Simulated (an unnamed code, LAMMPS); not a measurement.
## A frame of liquid 67SiO2-10B2O3-12K2O-12Na2O (mol %) from 2140 K, run at 600 K (134 atoms): a short ab initio trajectory

Wanted: a short trajectory of a frame of liquid 67SiO2-10B2O3-12K2O-12Na2O (mol %) from 2140 K, run at 600 K (134 atoms) with its pair distributions.

Calculated with the unnamed code; Kohn-Sham DFT, revPBE, PAW (set soft_2), plane waves.

Most raw output is cut from this account.

## 1. The starting structure

The cell holds 134 atoms: 28 Si, 8 B, 10 K, 10 Na and 78 O. Its edges and angles: a = 13.537 Å, b = 13.537 Å, c = 13.537 Å, α = 90.0°, β = 90.0°, γ = 90.0°. 134 atoms (28 Si, 8 B, 10 K, 10 Na, 78 O) placed at random at 2.33 g/cm³, melted at 3000 K for 20 ps at fixed volume with the Buckingham and Coulomb pair potential of Guillot and Sator (Geochim. Cosmochim. Acta 71, 1249 (2007)) with the boron terms of Wang et al. (J. Non-Cryst. Solids 498, 294 (2018)). Snapshot at the end of a hold of 10 ps at 2140 K and zero pressure.

What the set-up can't give: The starting topology of bonds comes from the classical model, and needn't be the one that DFT or experiment would give. The cell was made at 2140 K but the dynamics is set to 600 K: the trajectory isn't one at 2140 K. The Brillouin zone is sampled at Γ only, in a cell whose shortest periodic width is 14 Å.

## 2. Making the structure

A classical potential supplies the starting structure, since it reaches far longer times than DFT.

This step: classical MD, Buckingham and Coulomb pair potential of Guillot and Sator (Geochim. Cosmochim. Acta 71, 1249 (2007)) with the boron terms of Wang et al. (J. Non-Cryst. Solids 498, 294 (2018)) (LAMMPS 22 Jul 2025 - Update 4).

File in.lmp:

```
# melt-quench of Si28B8K10Na10O78
units metal
atom_style charge
boundary p p p
region box block 0 12.4963 0 12.4963 0 12.4963
create_box 5 box
mass 1 28.0850   # Si
mass 2 10.8100   # B
mass 3 39.0983   # K
mass 4 22.9898   # Na
mass 5 15.9990   # O
create_atoms 1 random 28 301922 NULL overlap 1.5 maxtry 2000
create_atoms 2 random 8 301929 NULL overlap 1.5 maxtry 2000
create_atoms 3 random 10 301936 NULL overlap 1.5 maxtry 2000
create_atoms 4 random 10 301943 NULL overlap 1.5 maxtry 2000
create_atoms 5 random 78 301950 NULL overlap 1.5 maxtry 2000
pair_style buck/coul/long 9.0
pair_coeff * * 0.0 1.0 0.0
pair_coeff 1 5 50306.10 0.161 46.2978   # Si-O
pair_coeff 2 5 206941.81 0.124 35.0018   # B-O
pair_coeff 3 5 2284.77 0.29 0   # K-O
pair_coeff 4 5 120303.80 0.17 0   # Na-O
pair_coeff 5 5 9022.79 0.265 85.0921   # O-O
pair_coeff 2 2 484.40 0.35 0.0   # B-B
pair_coeff 1 2 337.70 0.29 0.0   # Si-B
set type 1 charge 1.89
set type 2 charge 1.4175
set type 3 charge 0.4725
set type 4 charge 0.4725
set type 5 charge -0.945
kspace_style pppm 1.0e-4
neigh_modify delay 0 every 1 check yes
thermo_style custom step time temp pe press density
thermo_modify norm yes
# [... 24 lines left out ...]
compute msd all msd com yes
thermo 2500
fix md all npt temp 2140 2140 0.1 iso 0 0 1
run 10000 post no
print "== T2140: mean square displacement over the hold $(c_msd[4]:%.2f) A^2"
unfix md
uncompute msd
write_dump all custom T2140.dump id type xs ys zs modify sort id
```

Run with:

```bash
> lmp -in in.lmp -log none -nocite
```

## 3. Single point at the start

The forces at the start show how far the geometry lies from a minimum of this functional.

File input.yaml:

```yaml
crystal:
  lattice:
    - [13.53694, 0.0, 0.0]
    - [0.0, 13.53694, 0.0]
    - [0.0, 0.0, 13.53694]
  atoms:
    - { symbol: Si, position: [0.53786, 0.03216, 0.37748] }
    - { symbol: Si, position: [0.68034, 0.07437, 0.55516] }
    - { symbol: Si, position: [0.63981, 0.14387, 0.95699] }
    - { symbol: Si, position: [0.24654, 0.75849, 0.32092] }
    - { symbol: Si, position: [0.30585, 0.67433, 0.54217] }
    - { symbol: Si, position: [0.52405, 0.42894, 0.71627] }
    - { symbol: Si, position: [0.26577, 0.33956, 0.41418] }
    - { symbol: Si, position: [0.69935, 0.30071, 0.58773] }
    - { symbol: Si, position: [0.25348, 0.19938, 0.58071] }
    - { symbol: Si, position: [0.35762, 0.85641, 0.69787] }
    - { symbol: Si, position: [0.91993, 0.30591, 0.63684] }
    - { symbol: Si, position: [0.08833, 0.24835, 0.75748] }
    - { symbol: Si, position: [0.42682, 0.21001, 0.31703] }
    - { symbol: Si, position: [0.00227, 0.52144, 0.60749] }
    - { symbol: Si, position: [0.02619, 0.83917, 0.34286] }
    - { symbol: Si, position: [0.61575, 0.64835, 0.68262] }
    - { symbol: Si, position: [0.85173, 0.663, 0.34092] }
    - { symbol: Si, position: [0.86066, 0.64058, 0.70099] }
    - { symbol: Si, position: [0.53305, 0.72234, 0.49566] }
    - { symbol: Si, position: [0.80339, 0.17431, 0.10056] }
    - { symbol: Si, position: [0.58258, 0.15812, 0.19059] }
    - { symbol: Si, position: [0.89219, 0.94148, 0.59104] }
    - { symbol: Si, position: [0.31141, 0.46792, 0.61036] }
    - { symbol: Si, position: [0.02131, 0.7275, 0.56133] }
    - { symbol: Si, position: [0.89645, 0.11804, 0.47096] }
    - { symbol: Si, position: [0.89043, 0.04502, 0.2708] }
    - { symbol: Si, position: [0.78074, 0.85652, 0.37211] }
    - { symbol: Si, position: [0.17719, 0.45532, 0.76764] }
    - { symbol: B, position: [0.93942, 0.83948, 0.0388] }
    - { symbol: B, position: [0.56504, 0.82898, 0.3262] }
    - { symbol: B, position: [0.06825, 0.90125, 0.56905] }
    - { symbol: B, position: [0.88143, 0.70863, 0.91639] }
    [... 96 atom lines left out ...]
    - { symbol: O, position: [0.55132, 0.84422, 0.5593] }
    - { symbol: O, position: [0.13178, 0.35055, 0.80674] }
    - { symbol: O, position: [0.87196, 0.67589, 0.81762] }
    - { symbol: O, position: [0.27683, 0.70666, 0.42122] }
    - { symbol: O, position: [0.32425, 0.82916, 0.81718] }
    - { symbol: O, position: [0.32292, 0.85084, 0.3236] }
kpoints:
  mp_grid: { grid: [1, 1, 1] }
hamiltonian:
  xc: revpbe
scf:
  occupations: { method: fermi_dirac, width: 0.05 }
output:
  forces: true
```

Run with:

```bash
> dft run input.yaml --threads 4 --pin off --max-ram 8192MiB --backend cpu --events-out ev --progress --plain --runs-dir out
```

It took 60 s on 4 threads of Arm Neoverse V1, shared host; peak memory 3.5 GiB; 3.9 min of CPU time.

The run gave:

| Item | Value |
| --- | --- |
| free energy | -93858.0073 eV |
| free energy per atom | -700.4329 eV/atom |
| SCF cycles | 20 |
| r.m.s. force component | 1.802 eV/Å |
| longest force | 8.168 eV/Å |
| Fermi energy | 3.011 eV |

The r.m.s. force component of 1.8 eV/Å sets the starting point.

Length of the force by element:

```
element  coordination  atoms  mean length of the force (eV/Å)  spread  least  most
      B           all      8                             4.16   0.934   2.66  5.86
      K           all     10                             1.02   0.414  0.456  1.82
     Na           all     10                            0.856   0.482  0.129  1.59
      O           all     78                             2.44    1.28  0.528  6.48
     Si           all     28                             4.09    1.65  0.695  8.17
```

## 4. Dynamics started at 600 K

A Langevin thermostat couples each atom to a heat bath, at the price of damped dynamics. The time step is 1.0 fs.

input.yaml, as its differences from that of step 3:

```diff
@@ -15 +15,8 @@
   forces: true
+md:
+  timestep: 1.0
+  n_steps: 70
+  ensemble: nvt_langevin
+  temperature: 600
+  initial_velocities: maxwell_boltzmann
+  seed: 3036
```

It took 38 min on 4 threads; peak memory 3.8 GiB; 2.5 h of CPU time.

The program notes that it switched symmetry off.

The trajectory, sampled:

```
time (fs)  T (K)  potential (meV/atom)
      0.0    596                   0.0
      5.0    756                 -23.4
      9.0    993                 -60.1
     14.0   1071                 -78.8
     19.0   1220                 -96.6
     23.0   1321                -107.9
     28.0   1315                -114.9
     33.0   1221                -113.6
     37.0   1201                -117.4
     42.0   1266                -130.7
     47.0   1265                -139.7
     51.0   1210                -137.3
     56.0   1213                -144.4
     61.0   1225                -157.5
     65.0   1149                -156.6
     70.0   1062                -158.0
```

Mean square displacement from the first frame to the last: Si 0.12 Å², B 0.21 Å², K 0.28 Å², Na 0.51 Å², O 0.27 Å².

Table of mean square displacement by time lag:

```
time lag (fs)   B (Å²)   K (Å²)  Na (Å²)   O (Å²)  Si (Å²)
          1.0   2.7e-4   7.2e-5   1.4e-4   1.7e-4   1.0e-4
          3.0  0.00239   6.5e-4  0.00126  0.00157   9.4e-4
          5.0  0.00636  0.00182  0.00352  0.00433  0.00258
          8.0   0.0146  0.00466  0.00905   0.0108  0.00641
         10.0   0.0207  0.00728   0.0142   0.0165  0.00973
         13.0   0.0292   0.0123   0.0240   0.0265   0.0155
         15.0   0.0341   0.0163   0.0320   0.0341   0.0197
         18.0   0.0401   0.0235   0.0461   0.0463   0.0263
         20.0   0.0437   0.0289   0.0568   0.0548   0.0306
         22.0   0.0471   0.0348   0.0686   0.0637   0.0349
         25.0   0.0529   0.0447   0.0881   0.0774   0.0411
         27.0   0.0574   0.0518    0.102   0.0869   0.0450
         30.0   0.0653   0.0634    0.125    0.101   0.0506
         32.0   0.0712   0.0717    0.142    0.111   0.0542
         35.0   0.0800   0.0850    0.167    0.126   0.0593
```

Over the second half of 70 fs the temperature averages 1207 K, falling from about 1234 to 1130 K (means over the first and last quarter of that half). From first frame to last Na has the largest mean square displacement, 0.51 Å² at the end; the farthest move is 1.30 Å. The mean temperature of 1207 K lies well off the 600 K of the input, so the thermostat hasn't yet brought the run to equilibrium. The run spans 0.07 ps, too short for its means to be equilibrium values.

## 5. Distances and neighbours late in the run

The g(r) is a mean over the second half.

Density 1.84 g/cm³, 18.51 Å³ an atom.

Mean of 13 frames. g(r), total and by pair (bins of 0.2 Å):

```
r (Å)  total   O-O   O-Si   O-K  O-Na    O-B  Si-Si
 1.20   0.12  0.00   0.00  0.00  0.00   1.69   0.00
 1.40   1.04  0.00   0.07  0.00  0.00  14.70   0.00
 1.60   3.27  0.00  12.52  0.00  0.00   3.22   0.00
 1.80   1.33  0.00   5.46  0.00  0.00   0.07   0.00
 2.00   0.07  0.00   0.13  0.00  0.33   0.09   0.00
 2.20   0.21  0.14   0.00  0.12  1.54   0.08   0.00
 2.40   0.94  1.85   0.06  0.43  2.56   0.08   0.00
 2.60   1.48  3.62   0.09  0.68  1.40   0.14   0.12
 2.80   1.43  2.94   0.16  0.85  0.97   0.24   0.79
 3.00   1.03  1.24   0.35  1.12  0.81   0.79   3.77
 3.20   0.82  0.47   0.58  1.11  0.69   0.76   4.90
 3.40   0.87  0.44   1.12  0.71  1.20   1.18   1.41
 3.60   1.03  0.53   1.40  0.92  1.36   1.37   0.74
 3.80   1.06  0.73   1.38  0.96  0.80   2.10   0.43
 4.00   1.26  0.88   2.05  0.68  1.12   1.96   0.66
 4.20   1.20  0.88   2.04  0.83  1.19   0.99   0.40
 4.40   1.03  1.01   1.22  0.67  1.15   0.61   0.81
 4.60   1.07  1.38   0.85  0.91  1.28   0.63   0.67
 4.80   0.98  1.21   0.66  0.81  1.06   0.81   0.96
 5.00   1.15  1.50   0.79  0.74  1.04   1.25   1.54
 5.20   1.14  1.40   0.90  1.07  0.81   1.02   1.57
 5.40   0.96  1.06   0.85  1.00  0.98   0.98   1.34
 5.60   0.93  0.86   0.98  0.90  0.88   1.10   1.38
 5.80   0.98  0.77   1.12  1.10  1.09   0.94   1.32
 6.00   0.93  0.81   1.09  0.86  1.16   1.12   0.56
 6.20   1.00  0.90   1.17  0.85  1.06   1.33   0.71
 6.40   1.03  0.96   1.17  1.15  0.96   0.97   0.67
 6.60   0.96  1.04   1.11  0.98  0.75   0.59   0.98
```

[end of part 1 of 2]

[Logs are printed without paths, hosts, clocks, repeated set-up lines and the standing remarks that a program may print on its own settings, such as how far it seeks lower states.]

[Hosts, paths, dates, database ids (printed as entryN), source tags and the programs' standing remarks are cut or masked in the printed files.]
